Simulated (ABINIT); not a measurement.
# PbS (R3m): a self-consistent loop beyond G0W0, cycle by cycle, part 3 of 4

Wanted: G0W0 and self-consistent gaps of PbS (R3m), with the cost of the cycles.

ABINIT 10.8.3; LDA and many-body steps on it, plane waves. Known limits of the many-body steps: not at the basis limit; model gap, bands may invert with spin-orbit coupling; mesh may overstate the screening; no spin-orbit coupling; coarse k mesh.

So far. Step 11 (QSGW, cycle 3): Against the cycle before, the gap moves by −0.030 eV.

### 13. Screening, 4×4×4 mesh, 54 bands, screening to 108.8 eV

This step: RPA screening on LDA from quasiparticle energies and orbitals, plane waves, norm-conserving pseudopotentials.

Input file run.abi:

```
acell 3*1.0 Angstrom
rprim 
  2.112661705785 1.219745804520 3.451916251808
  -2.112661705785 1.219745804520 3.451916251808
  0.000000000000 -2.439491609106 3.451916251784
ntypat 2
znucl 82 16
natom 2
typat 1 2
xred 
  0.980565780000 0.980565780000 0.980565780000
  0.475035550000 0.475035550000 0.475035550000
pp_dirpath "pseudos"
pseudos "Pb.upf, S.upf"
ecut 32
ngkpt 4 4 4
nshiftk 1
shiftk 0 0 0
kptopt 1
chksymbreak 0
istwfk *1
occopt 1
irdwfk 1
optdriver 3
nband 54
ecuteps 4
inclvkb 2
awtr 1
symchi 1
irdqps 1
gwcalctyp 28
nqptdm 12
qptdm 
  0.2500000000 0.0000000000 0.0000000000
  0.5000000000 0.0000000000 0.0000000000
  0.2500000000 0.2500000000 0.0000000000
  0.5000000000 0.2500000000 0.0000000000
  -0.2500000000 0.2500000000 0.0000000000
  0.5000000000 0.5000000000 0.0000000000
  0.2500000000 0.2500000000 0.2500000000
  0.5000000000 0.2500000000 0.2500000000
  -0.2500000000 0.2500000000 0.2500000000
  0.5000000000 0.5000000000 0.2500000000
  -0.2500000000 0.5000000000 0.2500000000
  0.5000000000 0.5000000000 0.5000000000
indata_prefix "in"
outdata_prefix "out"
tmpdata_prefix "tmp"
```

Input file mrgscr.stdin:

```
2
merged
q0_SCR
out_SCR
1
```

Command:

```bash
> OMP_NUM_THREADS=1 mpirun -n 8 abinit run.abi > log; mrgscr < mrgscr.stdin
```

What it wrote:

```text
.Version 10.8.3 of ABINIT. v10.8.2 released Aug 2026.

 Symmetries : space group R3 m (#160); Bravais hR (rhombohedral)
[... echo of the input left out ...]
== DATASET  1 ==================================================================
-   mpi_nproc: 8, omp_nthreads: 1 (-1 if OMP is not activated)

--- !DatasetInfo
iteration_state: {dtset: 1, }
dimensions: {natom: 2, nkpt: 13, mband: 54, nsppol: 1, nspinor: 1, nspden: 1, mpw: 3138, }
cutoff_energies: {ecut:  32.0, pawecutdg:  -1.0, }
[...]
q-point number  1        q = ( 0.250000, 0.000000, 0.000000) [r.l.u.]
--------------------------------------------------------------------------------
[... chi0 elements left out ...]
  Average fulfillment of the sum rule on Im[epsilon] for q-point    2 :     70.62  [%]

--------------------------------------------------------------------------------
  q-point number  2        q = ( 0.500000, 0.000000, 0.000000) [r.l.u.]
--------------------------------------------------------------------------------
[... chi0 elements left out ...]
  Average fulfillment of the sum rule on Im[epsilon] for q-point    3 :     61.64  [%]

 [... 10 further q-points ...]
```

Wall time 27 s (8 MPI ranks of Arm Neoverse N1, shared host); peak memory 1.2 GiB.

This step gave:

- plasma frequency: 26.90 eV
- plane waves in the screening matrix: 137

This screening reads the quasiparticle levels of the cycle before.

### 14. QSGW, cycle 4

This step: QSGW on LDA, plane waves, norm-conserving pseudopotentials.

run.abi, as its differences from that of step 13:

```diff
@@ -23,12 +23,10 @@
 irdwfk 1
-optdriver 3
+optdriver 4
 nband 54
-ecuteps 4
-inclvkb 2
-awtr 1
-symchi 1
-irdqps 1
 gwcalctyp 28
-nqptdm 12
-qptdm 
+ecutsigx 32
+symsigma 0
+nkptgw 13
+kptgw 
+  0.0000000000 0.0000000000 0.0000000000
   0.2500000000 0.0000000000 0.0000000000
@@ -45,2 +43,21 @@
   0.5000000000 0.5000000000 0.5000000000
+bdgw 
+  11 21
+  11 21
+  11 21
+  11 21
+  11 21
+  11 21
+  11 21
+  11 21
+  11 21
+  11 21
+  11 21
+  11 21
+  11 21
+ecuteps 4
+irdscr 1
+ppmodel 1
+irdqps 1
+rhoqpmix 0.3
 indata_prefix "in"
```

Command:

```bash
> OMP_NUM_THREADS=1 mpirun -n 8 abinit run.abi > log
```

What it wrote:

```text
.Version 10.8.3 of ABINIT. v10.8.2 released Aug 2026.

 Symmetries : space group R3 m (#160); Bravais hR (rhombohedral)
[... echo of the input left out ...]
== DATASET  1 ==================================================================
-   mpi_nproc: 8, omp_nthreads: 1 (-1 if OMP is not activated)

--- !DatasetInfo
iteration_state: {dtset: 1, }
dimensions: {natom: 2, nkpt: 13, mband: 54, nsppol: 1, nspinor: 1, nspden: 1, mpw: 3138, }
cutoff_energies: {ecut:  32.0, pawecutdg:  -1.0, }
[...]
.  kptgw no:  3; Maximum DeltaE = (   0.048   0.000) for band index:  3
[...]
.  kptgw no: 12; Maximum DeltaE = (  -0.003  -0.000) for band index:  4
.  kptgw no: 13; Maximum DeltaE = (   0.063   0.000) for band index:  3

== END DATASET(S) ==============================================================
================================================================================

 -outvars: echo values of variables after computation  --------
           etotal      0.0000000000E+00
            nband          54
             nkpt          13
          spgroup         160
 [... the other variables as echoed above ...]

 Calculation completed.
```

The job ended after 2.4 min (8 MPI ranks; peak memory 2.8 GiB).

Numbers from this step:

```
quasiparticle gap on the mesh                         : 0.766 eV
gap of the density functional on the mesh             : 0.3282 eV
k of the valence top                                  : 0.5, 0, 0
k of the conduction bottom                            : 0.5, 0, 0
least direct quasiparticle gap on the computed points : 0.766 eV
```

Against the cycle before, the gap moves by −0.067 eV.

### 15. Screening, 4×4×4 mesh, 54 bands, screening to 108.8 eV

This step: RPA screening on LDA, plane waves, norm-conserving pseudopotentials.

Input file run.abi:

```
acell 3*1.0 Angstrom
rprim 
  2.112661705785 1.219745804520 3.451916251808
  -2.112661705785 1.219745804520 3.451916251808
  0.000000000000 -2.439491609106 3.451916251784
ntypat 2
znucl 82 16
natom 2
typat 1 2
xred 
  0.980565780000 0.980565780000 0.980565780000
  0.475035550000 0.475035550000 0.475035550000
pp_dirpath "pseudos"
pseudos "Pb.upf, S.upf"
ecut 32
ngkpt 4 4 4
nshiftk 1
shiftk 0 0 0
kptopt 1
chksymbreak 0
istwfk *1
occopt 1
irdwfk 1
optdriver 3
nband 54
ecuteps 4
inclvkb 2
awtr 1
symchi 1
gwcalctyp 28
mbpt_sciss 0.712 eV
nqptdm 1
qptdm 
  0 0 0
indata_prefix "in"
outdata_prefix "out"
tmpdata_prefix "tmp"
```

What it wrote:

```text
.Version 10.8.3 of ABINIT. v10.8.2 released Aug 2026.

 Symmetries : space group R3 m (#160); Bravais hR (rhombohedral)
[... echo of the input left out ...]
== DATASET  1 ==================================================================
-   mpi_nproc: 8, omp_nthreads: 1 (-1 if OMP is not activated)

--- !DatasetInfo
iteration_state: {dtset: 1, }
dimensions: {natom: 2, nkpt: 13, mband: 54, nsppol: 1, nspinor: 1, nspden: 1, mpw: 3138, }
cutoff_energies: {ecut:  32.0, pawecutdg:  -1.0, }
[...]
[... chi0 elements left out ...]
 For q-point:  0.000010 0.000020 0.000030
  dielectric constant =  33.0541
  dielectric constant without local fields =  34.9843

  Average fulfillment of the sum rule on Im[epsilon] for q-point    1 :     49.45  [%]
[... wings left out ...]
== END DATASET(S) ==============================================================
================================================================================

 -outvars: echo values of variables after computation  --------
           etotal      0.0000000000E+00
            nband          54
             nkpt          13
          spgroup         160
 [... the other variables as echoed above ...]

 Calculation completed.
```

Elapsed: 5.8 s, on 8 MPI ranks; peak memory 0.68 GiB; 46 s of CPU time.

Numbers from this step:

* ε∞ with local fields, on this mesh, along the program's q direction: 33.05
* the same without local fields: 34.98
* plasma frequency: 26.90 eV
* plane waves in the screening matrix: 137

This screening uses the functional's bands under a rigid shift, the mean opening of the cycle before.

### 16. Screening, 4×4×4 mesh, 54 bands, screening to 108.8 eV

This step: RPA screening on LDA from quasiparticle energies and orbitals, plane waves, norm-conserving pseudopotentials.

run.abi, as its differences from that of step 15:

```diff
@@ -29,7 +29,18 @@
 symchi 1
+irdqps 1
 gwcalctyp 28
-mbpt_sciss 0.712 eV
-nqptdm 1
+nqptdm 12
 qptdm 
-  0 0 0
+  0.2500000000 0.0000000000 0.0000000000
+  0.5000000000 0.0000000000 0.0000000000
+  0.2500000000 0.2500000000 0.0000000000
+  0.5000000000 0.2500000000 0.0000000000
+  -0.2500000000 0.2500000000 0.0000000000
+  0.5000000000 0.5000000000 0.0000000000
+  0.2500000000 0.2500000000 0.2500000000
+  0.5000000000 0.2500000000 0.2500000000
+  -0.2500000000 0.2500000000 0.2500000000
+  0.5000000000 0.5000000000 0.2500000000
+  -0.2500000000 0.5000000000 0.2500000000
+  0.5000000000 0.5000000000 0.5000000000
 indata_prefix "in"
```

mrgscr.stdin is that of step 13.

Command:

```bash
> OMP_NUM_THREADS=1 mpirun -n 8 abinit run.abi > log; mrgscr < mrgscr.stdin
```

What it wrote:

```text
.Version 10.8.3 of ABINIT. v10.8.2 released Aug 2026.

 Symmetries : space group R3 m (#160); Bravais hR (rhombohedral)
[... echo of the input left out ...]
== DATASET  1 ==================================================================
-   mpi_nproc: 8, omp_nthreads: 1 (-1 if OMP is not activated)

--- !DatasetInfo
iteration_state: {dtset: 1, }
dimensions: {natom: 2, nkpt: 13, mband: 54, nsppol: 1, nspinor: 1, nspden: 1, mpw: 3138, }
cutoff_energies: {ecut:  32.0, pawecutdg:  -1.0, }
[...]
q-point number  1        q = ( 0.250000, 0.000000, 0.000000) [r.l.u.]
--------------------------------------------------------------------------------
[... chi0 elements left out ...]
  Average fulfillment of the sum rule on Im[epsilon] for q-point    2 :     70.56  [%]

--------------------------------------------------------------------------------
  q-point number  2        q = ( 0.500000, 0.000000, 0.000000) [r.l.u.]
--------------------------------------------------------------------------------
[... chi0 elements left out ...]
  Average fulfillment of the sum rule on Im[epsilon] for q-point    3 :     61.59  [%]

 [... 10 further q-points ...]
```

Wall time 27 s (8 MPI ranks); peak memory 1.2 GiB.

This step gave:

```
plasma frequency                    : 26.90 eV
plane waves in the screening matrix : 137
```

This screening reads the quasiparticle levels of the cycle before.

### 17. QSGW, cycle 5

This step: QSGW on LDA, plane waves, norm-conserving pseudopotentials.

run.abi, as its differences from that of step 16:

```diff
@@ -23,12 +23,10 @@
 irdwfk 1
-optdriver 3
+optdriver 4
 nband 54
-ecuteps 4
-inclvkb 2
-awtr 1
-symchi 1
-irdqps 1
 gwcalctyp 28
-nqptdm 12
-qptdm 
+ecutsigx 32
+symsigma 0
+nkptgw 13
+kptgw 
+  0.0000000000 0.0000000000 0.0000000000
   0.2500000000 0.0000000000 0.0000000000
@@ -45,2 +43,21 @@
   0.5000000000 0.5000000000 0.5000000000
+bdgw 
+  11 21
+  11 21
+  11 21
+  11 21
+  11 21
+  11 21
+  11 21
+  11 21
+  11 21
+  11 21
+  11 21
+  11 21
+  11 21
+ecuteps 4
+irdscr 1
+ppmodel 1
+irdqps 1
+rhoqpmix 0.3
 indata_prefix "in"
```

Command:

```bash
> OMP_NUM_THREADS=1 mpirun -n 8 abinit run.abi > log
```

What it wrote:

```text
.Version 10.8.3 of ABINIT. v10.8.2 released Aug 2026.

 Symmetries : space group R3 m (#160); Bravais hR (rhombohedral)
[... echo of the input left out ...]
== DATASET  1 ==================================================================
-   mpi_nproc: 8, omp_nthreads: 1 (-1 if OMP is not activated)

--- !DatasetInfo
iteration_state: {dtset: 1, }
dimensions: {natom: 2, nkpt: 13, mband: 54, nsppol: 1, nspinor: 1, nspden: 1, mpw: 3138, }
cutoff_energies: {ecut:  32.0, pawecutdg:  -1.0, }
[...]
.  kptgw no:  3; Maximum DeltaE = (   0.020   0.000) for band index:  3
[...]
.  kptgw no: 12; Maximum DeltaE = (  -0.014  -0.000) for band index:  4
.  kptgw no: 13; Maximum DeltaE = (   0.019   0.000) for band index:  2

== END DATASET(S) ==============================================================
================================================================================

 -outvars: echo values of variables after computation  --------
           etotal      0.0000000000E+00
            nband          54
             nkpt          13
          spgroup         160
 [... the other variables as echoed above ...]

 Calculation completed.
```

Elapsed: 2.4 min, on 8 MPI ranks; peak memory 2.8 GiB; 19 min of CPU time.

Numbers from this step:

```
quasiparticle gap on the mesh                         : 0.7210 eV
gap of the density functional on the mesh             : 0.3282 eV
k of the valence top                                  : 0.5, 0, 0
k of the conduction bottom                            : 0.5, 0, 0
least direct quasiparticle gap on the computed points : 0.7210 eV
```

Against the cycle before, the gap moves by −0.045 eV.

### 18. Screening, 4×4×4 mesh, 54 bands, screening to 108.8 eV

This step: RPA screening on LDA, plane waves, norm-conserving pseudopotentials.

Input file run.abi:

```
acell 3*1.0 Angstrom
rprim 
  2.112661705785 1.219745804520 3.451916251808
  -2.112661705785 1.219745804520 3.451916251808
  0.000000000000 -2.439491609106 3.451916251784
ntypat 2
znucl 82 16
natom 2
typat 1 2
xred 
  0.980565780000 0.980565780000 0.980565780000
  0.475035550000 0.475035550000 0.475035550000
pp_dirpath "pseudos"
pseudos "Pb.upf, S.upf"
ecut 32
ngkpt 4 4 4
nshiftk 1
shiftk 0 0 0
kptopt 1
chksymbreak 0
istwfk *1
occopt 1
irdwfk 1
optdriver 3
nband 54
ecuteps 4
inclvkb 2
awtr 1
symchi 1
gwcalctyp 28
mbpt_sciss 0.672 eV
nqptdm 1
qptdm 
  0 0 0
indata_prefix "in"
outdata_prefix "out"
tmpdata_prefix "tmp"
```

What it wrote:

```text
.Version 10.8.3 of ABINIT. v10.8.2 released Aug 2026.

 Symmetries : space group R3 m (#160); Bravais hR (rhombohedral)
[... echo of the input left out ...]
== DATASET  1 ==================================================================
-   mpi_nproc: 8, omp_nthreads: 1 (-1 if OMP is not activated)

--- !DatasetInfo
iteration_state: {dtset: 1, }
dimensions: {natom: 2, nkpt: 13, mband: 54, nsppol: 1, nspinor: 1, nspden: 1, mpw: 3138, }
cutoff_energies: {ecut:  32.0, pawecutdg:  -1.0, }
[...]
[... chi0 elements left out ...]
 For q-point:  0.000010 0.000020 0.000030
  dielectric constant =  33.9081
  dielectric constant without local fields =  35.9016

  Average fulfillment of the sum rule on Im[epsilon] for q-point    1 :     49.39  [%]
[... wings left out ...]
== END DATASET(S) ==============================================================
================================================================================

 -outvars: echo values of variables after computation  --------
           etotal      0.0000000000E+00
            nband          54
             nkpt          13
          spgroup         160
 [... the other variables as echoed above ...]

 Calculation completed.
```

Wall time 5.8 s (8 MPI ranks); peak memory 0.73 GiB; 45 s of CPU time.

This step gave:

- ε∞ with local fields, on this mesh, along the program's q direction: 33.91
- the same without local fields: 35.90
- plasma frequency: 26.90 eV
- plane waves in the screening matrix: 137

This screening uses the functional's bands under a rigid shift, the mean opening of the cycle before.

[end of part 3 of 4]

[Paths, hosts, dates, memory and timing lines, banners, echoed tables and standing remarks are left out of the program output.]

[Logs are printed without paths, hosts, clocks, repeated set-up lines and the standing remarks that a program may print on its own settings, such as how far it seeks lower states.]

[Runs of the session that timed out or met a known fault of the program may be left out.]

[Hosts, paths, dates, database ids (printed as entryN), source tags and the programs' standing remarks are cut or masked in the printed files.]

[G0W0 gaps are taken among the corrected bands and points alone; a level outside them can change the order at an edge.]

[Where the unnamed code stands beside ABINIT at settings called matched, ABINIT's density can come from a denser mesh and the files from another edition; pairs whose starting gaps differed by over 0.03 eV were left out, so agreement reads better than it is.]
